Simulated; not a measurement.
# HfTeO (model structure): what the settings do to the optical spectrum

Aim: to see which settings the spectrum of HfTeO (model structure) depends on, and what each costs. The structure is a model built here, which may or may not match a known phase.

Method: DFT, PBE, plane-wave PAW, default files, scalar-relativistic, independent-particle optical response without local fields.

This is a report of a sequence of runs, with most program output left out.

## Step 1: Starting point

The cell holds 3 atoms: 1 Hf, 1 Te and 1 O. Its edges and angles: a = 3.495 Å, b = 3.495 Å, c = 29.552 Å, α = 90.0°, β = 90.0°, γ = 120.0°. All S replaced by O in a single layer of HfTeS. Vacuum lies along c. The height across the vacuum is the one that the program set for its solve, not the one typed.

Structure file:

```cif
data_structure
_symmetry_space_group_name_H-M 'P 1'
_symmetry_Int_Tables_number 1
_cell_length_a 3.4950
_cell_length_b 3.4950
_cell_length_c 29.5523
_cell_angle_alpha 90.000
_cell_angle_beta 90.000
_cell_angle_gamma 120.000
_cell_volume 312.62
loop_
_atom_site_label
_atom_site_type_symbol
_atom_site_fract_x
_atom_site_fract_y
_atom_site_fract_z
_atom_site_occupancy
Hf1 Hf 0.33333 0.66667 0.31466 1
Te2 Te 0.00000 0.00000 0.37249 1
O3 O 0.66667 0.33333 0.27517 1
```

## Step 2: Relaxation

Spectra hang on bond lengths, so the cell is first brought to its minimum.

This step: DFT, PBE, plane-wave PAW, default files, scalar-relativistic, relaxation.

input.yaml reads:

```yaml
crystal:
  lattice:
    - [3.49499977, 0.0, 0.0]
    - [-1.74749989, 3.02675858, 0.0]
    - [0.0, 0.0, 19.13981469]
  atoms:
    - { symbol: Hf, position: [0.33333333, 0.66666667, 0.48583828] }
    - { symbol: Te, position: [0.0, 0.0, 0.57513553] }
    - { symbol: O, position: [0.66666667, 0.33333333, 0.42486447] }
  periodic: [true, true, false]
kpoints:
  mp_grid: { grid: [7, 7, 1] }
scf:
  occupations: { method: fermi_dirac, width: 0.05 }
hamiltonian:
  xc: pbe
  pseudopotentials: { kind: paw }
output:
  forces: true
  stress: true
relax:
  f_tol: 0.02
  max_steps: 50
  cell: {}
```

The run is started by

```console
dft run input.yaml --threads 4 --pin off --max-ram 8192MiB --backend cpu --events-out ev --progress --plain --runs-dir out
```

Wall time 11 s (4 threads of Intel Xeon Platinum 8559C (Emerald Rapids), shared host); peak memory 0.68 GiB; 34 s of CPU time.

With the open boundary the program solves in a cell lengthened to 29.6 Å along the normal; volumes below are of that cell.

The steps of the relaxation:

```tsv
step	energy less that of the first step (eV)	largest force component (eV/Å)	volume (Å³)
1	0.0000	7.5703	312.62
2	-1.2628	1.1295	314.58
3	-1.3345	0.2000	320.19
4	-1.3364	0.0353	319.79
5	-1.3364	0.0055	320.13
6*	-1.3390	0.0056	320.13
7	-1.3390	0.0018	320.41
8*	-1.3390	0.0018	320.41
```

Relaxation steps marked * repeat the geometry before them on a plane-wave basis chosen anew for their cell, so energy and pressure can jump there.

Forces are held to the 6 operations that the run works with; a distortion that breaks them can't arise in this run.

```tsv
cell as run	before	after	change
a (Å)	3.495	3.538	+1.2 %
b (Å)	3.495	3.538	+1.2 %
```

The atoms that moved most (Å, along periodic axes as changes of fractional coordinates times the final cell, across vacuum about the mean position):

```tsv
atom	dx	dy	dz	length
Hf1	0.000	0.000	-0.242	0.242
O3	0.000	0.000	0.180	0.180
Te2	0.000	0.000	0.062	0.062
```

Final coordinates:

```
Hf Te O
1.0
     3.53827    0.00000    0.00000
    -1.76913    3.06423    0.00000
     0.00000    0.00000   29.55232
Hf Te O
1 1 1
Direct
  0.33333 0.66667 0.30645
  0.00000 0.00000 0.37459
  0.66667 0.33333 0.28127
```

The relaxation ends with a largest force component of 0.0018 eV/Å.

## Step 3: Spectrum

The spectrum is a sum over vertical transitions between filled and empty bands at the fixed density, so many empty bands are needed.

This step: DFT, PBE, plane-wave PAW, default files, scalar-relativistic, independent-particle optical response without local fields.

input.yaml reads:

```yaml
crystal:
  lattice:
    - [3.5382660649, 2.9e-09, 0.0]
    - [-1.769133035, 3.0642282961, 0.0]
    - [0.0, 0.0, 29.5523204833]
  atoms:
    - { symbol: Hf, position: [0.3333333333, 0.6666666667, 0.3064536626] }
    - { symbol: Te, position: [0.0, 0.0, 0.3745886291] }
    - { symbol: O, position: [0.6666666667, 0.3333333333, 0.2812736575] }
  periodic: [true, true, false]
kpoints:
  mp_grid: { grid: [10, 10, 1] }
scf:
  occupations: { method: fermi_dirac, width: 0.05 }
hamiltonian:
  xc: pbe
  pseudopotentials: { kind: paw }
output:
  optics:
    e_range: [0, 15]
    de: 0.05
    sigma: 0.15
    drude_damping: 0.1
    nscf_kmesh: { grid: [24, 24, 1] }
    bands: { spectra_wanted_up_to: 15 }
```

Wall time 87 s (4 threads); peak memory 2.6 GiB; 5.4 min of CPU time.

Read-outs, printed or worked out from the files:

| Item | Value |
| --- | --- |
| strongest absorbance peak | 6.510 eV |
| peak absorbance | 19.73 % |
| bands summed | 102 |
| spectra valid up to | 21.88 eV |
| program's estimate of the k-sum error in Im epsilon | 0.18 % |
| electrons in the f-sum | 24.73 |

The absorbance of the free sheet, E ∥ x or y has structure finer than the step of the table below, so its rows give means over 0.5 eV, whole bins alone (the curve runs from 0.3 to 15 eV). Peaks (eV: height): 1.85: 8.88, 3.30: 10.2, 4.50: 8.73, 6.50: 19.7, 7.25: 16.7, 9.50: 12.8.

Absorbance of the free sheet, E ∥ x or y against photon energy; means over each step:

```tsv
photon energy (eV)	absorbance of the free sheet, E ∥ x or y (%)
1.0	5.48
1.5	7.39
2.0	6.94
2.5	5.29
3.0	6.58
3.5	6.63
4.0	3.26
4.5	6.51
5.0	6.35
5.5	6.19
6.0	9.10
6.5	16.7
7.0	15.0
7.5	14.2
8.0	14.0
8.5	11.0
9.0	7.92
9.5	11.4
10.0	9.29
10.5	7.94
11.0	5.65
11.5	4.51
12.0	3.80
12.5	4.29
13.0	3.99
13.5	3.80
14.0	4.82
14.5	3.91
```

## Step 4: Sum at the mesh points, 24×24×1

How good is the plain sum over mesh points?

Edit input.yaml of step 3 so:

```diff
@@ -24,2 +24,3 @@
     nscf_kmesh: { grid: [24, 24, 1] }
+    kdotp_interpolation: "off"
     bands: { spectra_wanted_up_to: 15 }
```

It took 52 s on 4 threads; peak memory 2.1 GiB.

This step gave:

```
spectra valid up to    : 22.19 eV
electrons in the f-sum : 24.79
```

The sum runs over mesh points 0.09 Å⁻¹ apart with no interpolation, so peaks are partly noise of the mesh, and the Drude plasma energy, a sum over the Fermi surface, isn't converged.

The absorbance of the free sheet has structure finer than the step of the table below, so its rows give means over 0.5 eV, whole bins alone (the curve runs from 0.3 to 15 eV). Peaks (eV: height): base run 1.85: 8.88, 3.30: 10.2, 4.50: 8.73, 6.50: 19.7, 7.25: 16.7, 9.50: 12.8; sum at the mesh points, 24×24×1 1.85: 8.79, 3.30: 10.6, 4.45: 8.93, 6.50: 19.3, 7.30: 17.1, 7.90: 14.8, 9.45: 13.1.

The runs together. Absorbance of the free sheet against photon energy; means over each step:

```tsv
photon energy (eV)	base run (%)	sum at the mesh points, 24×24×1 (%)
1.0	5.48	5.55
1.5	7.39	7.36
2.0	6.94	6.89
2.5	5.29	5.33
3.0	6.58	6.55
3.5	6.63	6.69
4.0	3.26	3.24
4.5	6.51	6.50
5.0	6.35	6.37
5.5	6.19	6.19
6.0	9.10	9.12
6.5	16.7	16.6
7.0	15.0	15.0
7.5	14.2	14.3
8.0	14.0	13.9
8.5	11.0	11.0
9.0	7.92	7.88
9.5	11.4	11.5
10.0	9.29	9.30
10.5	7.94	7.96
11.0	5.65	5.68
11.5	4.51	4.35
12.0	3.80	4.04
12.5	4.29	4.09
13.0	3.99	4.08
13.5	3.80	3.79
14.0	4.82	4.77
14.5	3.91	3.96
```

## Step 5: Norm-conserving files

Norm-conserving potentials need a higher cutoff and treat the core region otherwise than PAW, so they check the potentials.

This step: DFT, PBE, plane waves, norm-conserving files, scalar-relativistic, independent-particle optical response without local fields.

Edit input.yaml of step 4 so:

```diff
@@ -16,3 +16,3 @@
   xc: pbe
-  pseudopotentials: { kind: paw }
+  pseudopotentials: { kind: nc }
 output:
@@ -24,3 +24,2 @@
     nscf_kmesh: { grid: [24, 24, 1] }
-    kdotp_interpolation: "off"
     bands: { spectra_wanted_up_to: 15 }
```

Elapsed: 7.7 min, on 4 threads; peak memory 6.4 GiB.

Read-outs, printed or worked out from the files:

- strongest absorbance peak: 6.513 eV
- peak absorbance: 19.57 %
- bands summed: 96
- spectra valid up to: 22.10 eV
- electrons in the f-sum: 24.15

The absorbance of the free sheet has structure finer than the step of the table below, so its rows give means over 0.5 eV, whole bins alone (the curve runs from 0.3 to 15 eV). Peaks (eV: height): base run 1.85: 8.88, 3.30: 10.2, 4.50: 8.73, 6.50: 19.7, 7.25: 16.7, 9.50: 12.8; norm-conserving files 1.85: 8.85, 3.30: 10.1, 4.50: 8.85, 6.50: 19.5, 7.25: 16.6, 9.50: 12.9.

The runs together. Absorbance of the free sheet against photon energy; means over each step:

```tsv
photon energy (eV)	base run (%)	norm-conserving files (%)
1.0	5.48	5.45
1.5	7.39	7.37
2.0	6.94	6.94
2.5	5.29	5.26
3.0	6.58	6.48
3.5	6.63	6.72
4.0	3.26	3.24
4.5	6.51	6.53
5.0	6.35	6.33
5.5	6.19	6.25
6.0	9.10	8.99
6.5	16.7	16.5
7.0	15.0	15.0
7.5	14.2	14.3
8.0	14.0	14.0
8.5	11.0	11.1
9.0	7.92	7.99
9.5	11.4	11.4
10.0	9.29	9.27
10.5	7.94	7.97
11.0	5.65	5.67
11.5	4.51	4.51
12.0	3.80	3.82
12.5	4.29	4.32
13.0	3.99	4.03
13.5	3.80	3.85
14.0	4.82	3.99
14.5	3.91	3.64
```

The strongest peak stays at 6.51 eV, at 5.3 times the base run's time.

## Step 6: Results

- strongest absorbance peak: 6.51 eV
- peak absorbance: 19.7 %

What this shows: In the base run the highest peak of the absorbance, the carriers’ rise at the lowest energies apart, is 19.7 % of normally incident light, at 6.51 eV (E ∥ x, up to 15 eV). The carriers' damping of 0.1 eV is typed, not computed; it shapes the response at the lowest energies. The run has no spin polarisation; magnetic order or correlation, untested here, could change the spectrum. Spin-orbit coupling is left out although heavy atoms are present. In the base run the cell is 29.6 Å high, and the in-plane polarisability is (ε − 1) times that height over 4π; a run in another cell uses its own height. Bands touch or overlap by little at this level, so the carriers are few and their weight hangs on smearing, mesh and functional. The Fermi-Dirac width of 0.05 eV acts as an electron temperature of 580 K in the carriers' term.

[Logs are printed without paths, hosts, clocks, repeated set-up lines and the standing remarks that a program may print on its own settings, such as how far it seeks lower states.]

[Hosts, paths, dates, database ids (printed as entryN), source tags and the programs' standing remarks are cut or masked in the printed files.]
